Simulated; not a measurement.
# LaHg (Pm-3m): phonons and vibrational spectra, part 2 of 2

Wanted: phonon frequencies of LaHg (Pm-3m) and what follows from them.

DFT PBEsol, scalar-relativistic, plane waves, PAW; PAW set soft_1.

So far. Step 3 (Tight relaxation): The forces vanish by symmetry and the pressure is -0.007 GPa, within the tolerances set. The cell now holds 28.23 Å³/atom. The relaxed cell has a = 3.836 Å (conventional setting).

**4. Modes at Γ**

The zone centre comes first: it holds the modes that light can see, as far as symmetry allows. No field response is asked, since the mesh shows no gap.

input.yaml reads:

```yaml
crystal:
  lattice:
    - [3.836386976, 0.0, 0.0]
    - [0.0, 3.836386976, 0.0]
    - [0.0, 0.0, 3.836386976]
  atoms:
    - { symbol: La, position: [0.5, 0.5, 0.5] }
    - { symbol: Hg, position: [0.0, 0.0, 0.0] }
kpoints:
  mp_grid: { grid: [12, 12, 12] }
hamiltonian:
  xc: pbesol
  pseudopotentials: { kind: paw, paw: { folder: soft_1 }, xc_functional: pbe }
scf:
  occupations: { method: methfessel_paxton, width: 0.2 }
output:
  eigenvalues: true
phonons:
  method: dfpt
```

On the command line:

```console
$ dft run input.yaml --threads 4 --pin off --max-ram 10240MiB --backend cpu --events-out ev --progress --plain --runs-dir out
```

Numbers of over 12 decimals in the logs are rounded to 6 here.

Log:

```text
[...]
Crystal: 2 atoms, lattice volume = 56.463 Å³
Basis set: ecut = 420 eV, 1141 PW (Γ), exchange–correlation on 54×54×54 points (8 copies of the dense FFT grid, shifted against one another)
Bands: 20, of which v1, the nominal top of the filled ones, is band 16 counted from 1 (15 counted from 0)
Symmetry: 48 space group operations
k-points: 196 of 1728 (irreducible under 8 space group operations, time reversal used)
[...]
SCF iter   1: F=—  HF=-19835.868265 eV  |F-HF|=—  |Δ(HF+E_count)|=         —  Δρ=1.19e-1  dr2=1.61e1  ethr=3.10e-3  ⟨swp⟩=6.0  Hψ=54010  notcnv=0  defer=59
[...]
SCF iter  12: F=-19832.534601 eV  HF=-19832.534601 eV  |F-HF|=3.64e-12  |Δ(HF+E_count)|=  7.28e-12  S|Δr|=    0.00e0  Δρ=2.74e-8  dr2=3.66e-13  ethr=1.00e-12  ⟨swp⟩=5.0  Hψ=18792  notcnv=0
SCF 1 converged in 12 iterations: F = -19832.534601 eV  dr2 = 3.66e-13
[...]
DFPT response loops at Γ: preconditioner auto → Kerker (q_TF=auto, 2.469 Å⁻¹) (partly filled bands, converged f_vac=0.000); β = 1.00, the filter's whole step (`scf.mixing.beta` (0.50) is not read by the response loops under this deck's `scf.mixing.preconditioner`; to damp them name `kerker` or `kerker_dos`, under which they read `scf.mixing.beta`, and type it under 1.00, their step now; both keys bind the ground state too); Broyden in place of MSR1
SCF converged after 12 iterations
[...]
Free energy (F): -19832.534601 eV
[...]
Internal energy: -19832.528291 eV  (E = F + TS)
E sigma→0 (E₀):  -19832.533024 eV
Entropy (-TS):   -0.006310 eV (-3.155 meV/atom)
Fermi energy:    13.762991 eV
[...]
--- Band table (eV; the first three rows and the last of 196) ---
  k-point 0: bands = [... 12 lower, 6.5821, 6.6536, 13.7042, 13.7042, 15.2186, 15.2186, 15.2186, 15.3256, ... 12 higher]
  k-point 1: bands = [... 12 lower, 6.5847, 6.7654, 13.6945, 13.7403, 15.1538, 15.2092, 15.2092, 15.3208, ... 12 higher]
  k-point 2: bands = [... 12 lower, 6.5917, 7.0866, 13.6676, 13.7099, 15.0056, 15.1707, 15.1707, 15.3077, ... 12 higher]
  k-point 195: bands = [... 12 lower, 6.9392, 10.9572, 11.5490, 11.5490, 11.5490, 15.3600, 15.3600, 15.3600, ... 12 higher]
--- Phonons (Γ-DFPT): 2 representative perturbations + reference, on 196 of 1728 k-points (Σ response iterations 6) ---
  k mesh reduced under 8 symmetry operations, with k and −k counted as one. Each operation leaves every solved perturbation unchanged. A smaller set is not used because it would not reduce the number of displacements times k-points to solve
  ASR residual: 5.539e-5 → 0.000e0 eV/Å²; symmetrization residual: 2.991e-5 eV/Å²
  ASR residual per site (eV/Å²): 3.03e-5 5.54e-5
  Γ frequencies (cm⁻¹): 0.00 0.00 0.00 80.63 80.63 80.63
  non-analytic LO–TO correction: not included (Born effective charges unavailable; polar crystals: no LO–TO splitting at Γ)
```

The job ended after 13 s (4 threads of AMD EPYC 9R14 (Zen 4), shared host; peak memory 1.1 GiB; 48 s of CPU time).

This step gave:

| Item | Value |
| --- | --- |
| sum-rule residual before enforcement | 5.54e-5 eV/Å² |
| point group | m-3m |
| highest optical mode at the zone centre (no LO-TO term) | 80.63 cm⁻¹ |
| lowest optical zone-centre mode | 80.63 cm⁻¹ |

Patterns of degenerate modes are one choice out of their space. The modes at Γ (shares of kinetic energy by element, %):

| mode | frequency (cm⁻¹) | symmetry | La % | Hg % |
| --- | --- | --- | --- | --- |
| 1 | 0.0 | acoustic | 41 | 59 |
| 2 | 0.0 | acoustic | 41 | 59 |
| 3 | 0.0 | acoustic | 41 | 59 |
| 4 | 80.6 | T1u | 59 | 41 |
| 5 | 80.6 | T1u | 59 | 41 |
| 6 | 80.6 | T1u | 59 | 41 |

Displacements in mode 6 (80.6 cm⁻¹), the largest set to 1:
```
La1  0.00  0.15  1.00
Hg2  0.00 -0.10 -0.69
```

Before it was imposed, the acoustic sum rule was missed by 5.5e-5 eV/Å². Small misses are needed for a sound result but don't prove that mesh and cutoff are converged. The lowest optical mode is real, 80.6 cm⁻¹.

**5. Phonons on a q mesh**

Stability and thermal properties need the whole zone. Linear response on a 4×4×4 q mesh gives force constants as far as a supercell of that size would.

Changes to input.yaml since step 4:

```diff
@@ -19 +19,8 @@
   method: dfpt
+  qmesh: [4, 4, 4]
+  temperatures: { t_max: 1000, t_step: 50 }
+  qpath:
+    path:
+      - [[0.0, 0.0, 0.0], [0.0, 0.5, 0.0], [0.5, 0.5, 0.0], [0.0, 0.0, 0.0], [0.5, 0.5, 0.5], [0.0, 0.5, 0.0]]
+      - [[0.5, 0.5, 0.5], [0.5, 0.5, 0.0]]
+    npoints: 10
```

Log:

```text
[...]
Crystal: 2 atoms, lattice volume = 56.463 Å³
Basis set: ecut = 420 eV, 1141 PW (Γ), exchange–correlation on 54×54×54 points (8 copies of the dense FFT grid, shifted against one another)
Bands: 20, of which v1, the nominal top of the filled ones, is band 16 counted from 1 (15 counted from 0)
Symmetry: 48 space group operations
k-points: 84 of 1728
[...]
SCF iter   1: F=—  HF=-19835.868293 eV  |F-HF|=—  |Δ(HF+E_count)|=         —  Δρ=1.19e-1  dr2=1.61e1  ethr=3.10e-3  ⟨swp⟩=6.0  Hψ=23181  notcnv=0  defer=29
[...]
SCF iter  12: F=-19832.534601 eV  HF=-19832.534601 eV  |F-HF|=7.28e-12  |Δ(HF+E_count)|=  1.82e-11  S|Δr|=    0.00e0  Δρ=2.70e-8  dr2=3.55e-13  ethr=1.00e-12  ⟨swp⟩=5.0  Hψ=8019  notcnv=0
SCF 1 converged in 12 iterations: F = -19832.534601 eV  dr2 = 3.55e-13
[...]
phonons: the bands overlap, so this run is a metal and interpolates without the dipole-dipole term. If the crystal is really an insulator or semiconductor, its LO-TO splitting is missing
NSCF: frozen V_eff on 84 k-points
[...]
DFPT response loops at q = (0, 0, 0) (fractional): preconditioner auto → Kerker (q_TF=auto, 2.469 Å⁻¹) (partly filled bands, converged f_vac=0.000); β = 1.00, the filter's whole step (`scf.mixing.beta` (0.50) is not read by the response loops under this deck's `scf.mixing.preconditioner`; to damp them name `kerker` or `kerker_dos`, under which they read `scf.mixing.beta`, and type it under 1.00, their step now; both keys bind the ground state too); Broyden in place of MSR1
[...]
SCF converged after 12 iterations
[...]
Free energy (F): -19832.534601 eV
[...]
Internal energy: -19832.528291 eV  (E = F + TS)
E sigma→0 (E₀):  -19832.533024 eV
Entropy (-TS):   -0.006310 eV (-3.155 meV/atom)
Fermi energy:    13.762991 eV
[...]
--- Band table (eV; the first three rows and the last of 84) ---
  k-point 0: bands = [... 12 lower, 6.5821, 6.6536, 13.7042, 13.7042, 15.2186, 15.2186, 15.2186, 15.3256, ... 12 higher]
  k-point 1: bands = [... 12 lower, 6.5847, 6.7654, 13.6945, 13.7403, 15.1538, 15.2092, 15.2092, 15.3208, ... 12 higher]
  k-point 2: bands = [... 12 lower, 6.5917, 7.0866, 13.6676, 13.7099, 15.0056, 15.1707, 15.1707, 15.3077, ... 12 higher]
  k-point 83: bands = [... 12 lower, 6.9392, 10.9572, 11.5490, 11.5490, 11.5490, 15.3600, 15.3600, 15.3600, ... 12 higher]
--- Phonons (Γ-DFPT): 2 representative perturbations + reference (Σ response iterations 6) ---
  ASR residual: 4.692e-5 → 0.000e0 eV/Å²; symmetrization residual: 2.475e-5 eV/Å²
  ASR residual per site (eV/Å²): 2.90e-5 4.69e-5
  Γ frequencies (cm⁻¹): 0.00 0.00 0.00 80.63 80.63 80.63
--- Phonons (arbitrary-q DFPT): 10 irreducible q on the 4×4×4 mesh ---
  q = [0.0000, 0.0000, 0.0000] (star 1, of the zone-centre solve; hermiticity 2.52e-5, symmetrization 3.49e-11): -0.00 0.00 0.00 80.63 80.63 80.63
  q = [0.0000, 0.0000, 0.2500] (star 6, 4 solved perturbations in 1848 linear systems a pass and spin channel, the states on 588 of 1728 k-point pairs; hermiticity 1.75e-5, symmetrization 6.34e-12): 33.17 33.17 47.77 77.53 77.53 85.74
[...]
q = [0.0000, 0.2500, -0.5000] (star 12, 6 solved perturbations on 588 of 1728 k-point pairs; hermiticity 1.71e-5, symmetrization 1.69e-13): 29.42 37.25 54.49 63.43 94.24 100.02
[...]
sum rule: each row above includes the acoustic sum rule's correction from the zone centre's row sums; it moved no ω² by more than (0.25 cm⁻¹)²
  mesh force constants: q→R imaginary residual 3.57e-18; ASR residual 4.692e-5 → 0.000e0 eV/Å²; symmetrization residual 8.882e-16 eV/Å²
  interpolated dispersion: 62 rows × 6 modes
  density of states and harmonic sums: on the 16×16×16 q-mesh, interpolated from the force constants of a 4×4×4 supercell (no non-analytic term)
  largest difference from the sums on the solved wave vectors: F 2.10e-2 eV, S 2.48e-5 and C_V 4.06e-6 eV/K
  zero-point energy: 0.023368 eV/cell   skipped modes (ω ≤ 0): 26, of them read as no rigid motion or as one in doubt: 23 (9.521e-2 modes/cell left out, lowest -25.08 cm⁻¹)   left out of the sums: 1.60e-2 of the cell's modes: C_V's classical limit lies that fraction below 3 k_B per atom; for a crystal, a wire or a layer, F and S can be off by more, and a phonons.interpolated_qmesh denser along its periods is the remedy for the sampling
```

Wall time 5.7 min (4 threads); peak memory 3.6 GiB.

Numbers from this step:

```
sum-rule residual before enforcement                    : 4.69e-5 eV/Å²
lowest frequency on the path                            : -25.08 cm⁻¹
highest frequency on the path or at a solved wavevector : 107.8 cm⁻¹
lowest mode on the q mesh (acoustic modes at Γ apart)   : -25.08 cm⁻¹
```

Frequencies (cm⁻¹) solved at each irreducible wavevector; negative means imaginary. Frequencies by wavevector, by row:

| q in reciprocal lattice units | star | mode 1 | mode 2 | mode 3 | mode 4 | mode 5 | mode 6 |
| --- | --- | --- | --- | --- | --- | --- | --- |
| 0 0 0 | 1 | 0 | 0 | 0 | 80.6 | 80.6 | 80.6 |
| 0 0 0.25 | 6 | 33.2 | 33.2 | 47.8 | 77.5 | 77.5 | 85.7 |
| 0 0 -0.5 | 3 | 53.8 | 53.8 | 64.5 | 71.8 | 71.8 | 89.8 |
| 0 0.25 0.25 | 12 | 14.9 | 40.9 | 56.2 | 71.7 | 85.7 | 89 |
| 0 0.25 -0.5 | 12 | 29.4 | 37.2 | 54.5 | 63.4 | 94.2 | 100 |
| 0 -0.5 -0.5 | 3 | -25.1 | -25.1 | 51.6 | 57.6 | 103.5 | 103.5 |
| 0.25 0.25 0.25 | 8 | 38.9 | 38.9 | 43.5 | 88.2 | 88.2 | 88.3 |
| 0.25 0.25 -0.5 | 12 | 19.2 | 40.9 | 53.6 | 85.6 | 90.8 | 102 |
| 0.25 -0.5 -0.5 | 6 | 34.7 | 34.7 | 56.8 | 75.4 | 106.7 | 106.7 |
| -0.5 -0.5 -0.5 | 1 | 57 | 57 | 57 | 107.8 | 107.8 | 107.8 |

Interpolated from a 4×4×4 q mesh. Phonon branches along the path, in cm⁻¹:

| point | branch 1 | branch 2 | branch 3 | branch 4 | branch 5 | branch 6 |
| --- | --- | --- | --- | --- | --- | --- |
| Γ | 0 | 0 | 0 | 81 | 81 | 81 |
| halfway | 33 | 33 | 48 | 78 | 78 | 86 |
| X | 54 | 54 | 64 | 72 | 72 | 90 |
| halfway | 29 | 37 | 54 | 63 | 94 | 100 |
| M | -25 | -25 | 52 | 58 | 104 | 104 |
| halfway | 15 | 41 | 56 | 72 | 86 | 89 |
| Γ | 0 | 0 | 0 | 81 | 81 | 81 |
| halfway | 39 | 39 | 44 | 88 | 88 | 88 |
| R | 57 | 57 | 57 | 108 | 108 | 108 |
| halfway | 19 | 41 | 54 | 86 | 91 | 102 |
| X | 54 | 54 | 64 | 72 | 72 | 90 |
| jump to R | 57 | 57 | 57 | 108 | 108 | 108 |
| halfway | 35 | 35 | 57 | 75 | 107 | 107 |
| M | -25 | -25 | 52 | 58 | 104 | 104 |

The phonon branches as a text plot (rows in cm⁻¹):

```
    105 |            ****                   ********      *******
     99 |          ****  **                **    ** ***
     94 |         *        **            **       **   **  *
     88 |   ****** *         *          *          ***   *
     83 |***      *           **********            ****    *
     77 | *****  *            ***   ***               ***    *
     72 |      ***           *                          **
     66 |      ** **      ***                            *
     61 |     *  *  *** **                                    **
     55 |    * ******* *     **      ***    *********************
     50 |   *     *   *******  *           *     *     *   *    *
     44 |     *    *       **           *** *     ** ***    *
     39 |    *     *      *  *      *   *         * *
     33 |  **                 * *      * ***          *      *
     28 |           *          *                   *
     22 | **                       * **             **
     16 |           **   *   *****  *
     11 |**                **   ** *                          *
      5 |*                       *
      0 |                         *
     -6 |
    -11 |            **   *
    -17 |               **                                     *
    -22 |             ***                                       *
         Γ      X      M          Γ            R        X|R     M
```

Tetrahedra on a 16×16×16 mesh, mean over bins of 2 cm-1. Interpolated from a 4×4×4 q mesh. Phonon density of states against wavenumber; read off at these points:

| wavenumber (cm⁻¹) | phonon density of states (1/cm⁻¹/cell) |
| --- | --- |
| -25.0 | 9.0e-5 |
| -21.0 | 0.00369 |
| -17.0 | 0.00475 |
| -15.0 | 0.00421 |
| -11.0 | 0.00341 |
| -7.0 | 0.00358 |
| -3.0 | 0.00387 |
| 1.0 | 0.00435 |
| 3.0 | 0.00473 |
| 7.0 | 0.00645 |
| 11.0 | 0.0105 |
| 15.0 | 0.0204 |
| 19.0 | 0.0377 |
| 23.0 | 0.0506 |
| 25.0 | 0.0547 |
| 29.0 | 0.0564 |
| 33.0 | 0.049 |
| 37.0 | 0.0519 |
| 41.0 | 0.0761 |
| 43.0 | 0.0661 |
| 47.0 | 0.0530 |
| 51.0 | 0.106 |
| 53.0 | 0.188 |
| 55.0 | 0.101 |
| 59.0 | 0.0198 |
| 61.0 | 0.0170 |
| 65.0 | 0.0207 |
| 69.0 | 0.0302 |
| 73.0 | 0.0548 |
| 77.0 | 0.0880 |
| 81.0 | 0.0841 |
| 83.0 | 0.0681 |
| 87.0 | 0.0688 |
| 91.0 | 0.0791 |
| 95.0 | 0.0826 |
| 99.0 | 0.0900 |
| 101.0 | 0.0988 |
| 105.0 | 0.0568 |
| 109.0 | 0 |

Phonopy on the run's constants, 15x15x15 mesh, Gaussian sigma 2.0 cm-1. Interpolated from a 4×4×4 q mesh. The partial phonon density of states by wavenumber; read off at these points; values in 1/cm⁻¹/cell:

| wavenumber (cm⁻¹) | Hg | La |
| --- | --- | --- |
| -30.0 | 1.5e-5 | 5.0e-6 |
| -25.0 | 9.7e-4 | 3.5e-4 |
| -20.0 | 0.00437 | 0.00157 |
| -15.0 | 0.00256 | 9.1e-4 |
| -10.0 | 0.00222 | 7.8e-4 |
| -5.0 | 0.00184 | 6.5e-4 |
| 0.0 | 0.00362 | 0.00125 |
| 5.0 | 0.00709 | 0.00266 |
| 10.0 | 0.00448 | 0.00220 |
| 15.0 | 0.0122 | 0.00602 |
| 20.0 | 0.0294 | 0.0137 |
| 25.0 | 0.0382 | 0.0168 |
| 30.0 | 0.0381 | 0.0156 |
| 35.0 | 0.0353 | 0.0127 |
| 40.0 | 0.0511 | 0.0148 |
| 45.0 | 0.0508 | 0.0128 |
| 50.0 | 0.0824 | 0.0103 |
| 53.2 | 0.122 | 0.00769 |
| 55.0 | 0.104 | 0.00547 |
| 60.0 | 0.0164 | 0.0128 |
| 65.0 | 0.00323 | 0.0187 |
| 70.0 | 0.00619 | 0.0306 |
| 75.0 | 0.0150 | 0.0532 |
| 80.0 | 0.0200 | 0.0618 |
| 85.0 | 0.0154 | 0.0523 |
| 90.0 | 0.0142 | 0.0596 |
| 95.0 | 0.0143 | 0.0661 |
| 100.0 | 0.0168 | 0.0724 |
| 101.8 | 0.0175 | 0.0753 |
| 105.0 | 0.0103 | 0.0472 |
| 110.0 | 5.2e-4 | 0.00433 |
| 115.0 | 0 | 4.4e-6 |

Second derivatives of the energy by pair, one row for each kind of neighbour of each atom listed. Each entry sums the pair over the periodic images of the supercell that the q mesh stands for, and in a polar crystal it holds the long-range dipole part too. Force constants by pair, by row:

| atom | neighbour | distance (Å) | third of the trace (eV/Å²) | along the pair's line (eV/Å²) |
| --- | --- | --- | --- | --- |
| La1 | itself | 0 | 3.312 | – |
| La1 | Hg | 3.322 | -0.2363 | -0.977 |
| La1 | La | 3.836 | -0.2304 | -0.6277 |
| La1 | La | 5.425 | 0.0292 | 0.0446 |
| La1 | Hg | 6.362 | -0.0064 | 0.003 |
| La1 | La | 6.645 | -0.0599 | -0.1739 |
| Hg2 | itself | 0 | 2.191 | – |
| Hg2 | La | 3.322 | -0.2363 | -0.977 |
| Hg2 | Hg | 3.836 | 0.0037 | -0.0202 |
| Hg2 | Hg | 5.425 | 0.0078 | -0.0336 |
| Hg2 | La | 6.362 | -0.0064 | 0.003 |
| Hg2 | Hg | 6.645 | -0.0347 | -0.0528 |

Symmetry leaves 10 wavevectors to solve. The lowest mode among them, the acoustic zeros apart, lies at q = (0, -0.5, -0.5) and is imaginary, 25.1i cm⁻¹, so the energy falls along it.

**6. Summary of results**

```json
{
  "space group after relaxation (within 0.01 Å)": "Pm-3m",
  "volume per atom": "28.2 Å³",
  "electronic character": "no gap on this mesh",
  "highest optical mode at the zone centre (no LO-TO term)": "80.6 cm⁻¹",
  "lowest optical zone-centre mode": "80.6 cm⁻¹",
  "lowest mode on the q mesh (acoustic modes at Γ apart)": "-25.1 cm⁻¹",
  "highest frequency on the path or at a solved wavevector": "108 cm⁻¹",
  "imaginary modes on the 4×4×4 q mesh": "yes"
}
```

In words: Modes are clearly imaginary (beyond 10i cm⁻¹) at 1 of the 10 irreducible wavevectors, most at q = (0, -0.5, -0.5) (25.1i cm⁻¹), so this structure is not a minimum of the energy. The optical modes at Γ form one degenerate level at 81 cm⁻¹. With no gap, or one that is small against the smearing, the frequencies hang on the k mesh and the smearing, most of all near Kohn anomalies. The phonon runs are without spin polarisation, although the cell has an odd electron count. Spin-orbit coupling is left out, which can matter for the heavy elements here. The PAW files were made for PBE and serve the other functionals too. These are harmonic frequencies at zero temperature: anharmonic shifts, linewidths and thermal expansion are left out.

[Logs are printed without paths, hosts, clocks, repeated set-up lines and the standing remarks that a program may print on its own settings, such as how far it seeks lower states.]

[Hosts, paths, dates, database ids (printed as entryN), source tags and the programs' standing remarks are cut or masked in the printed files.]
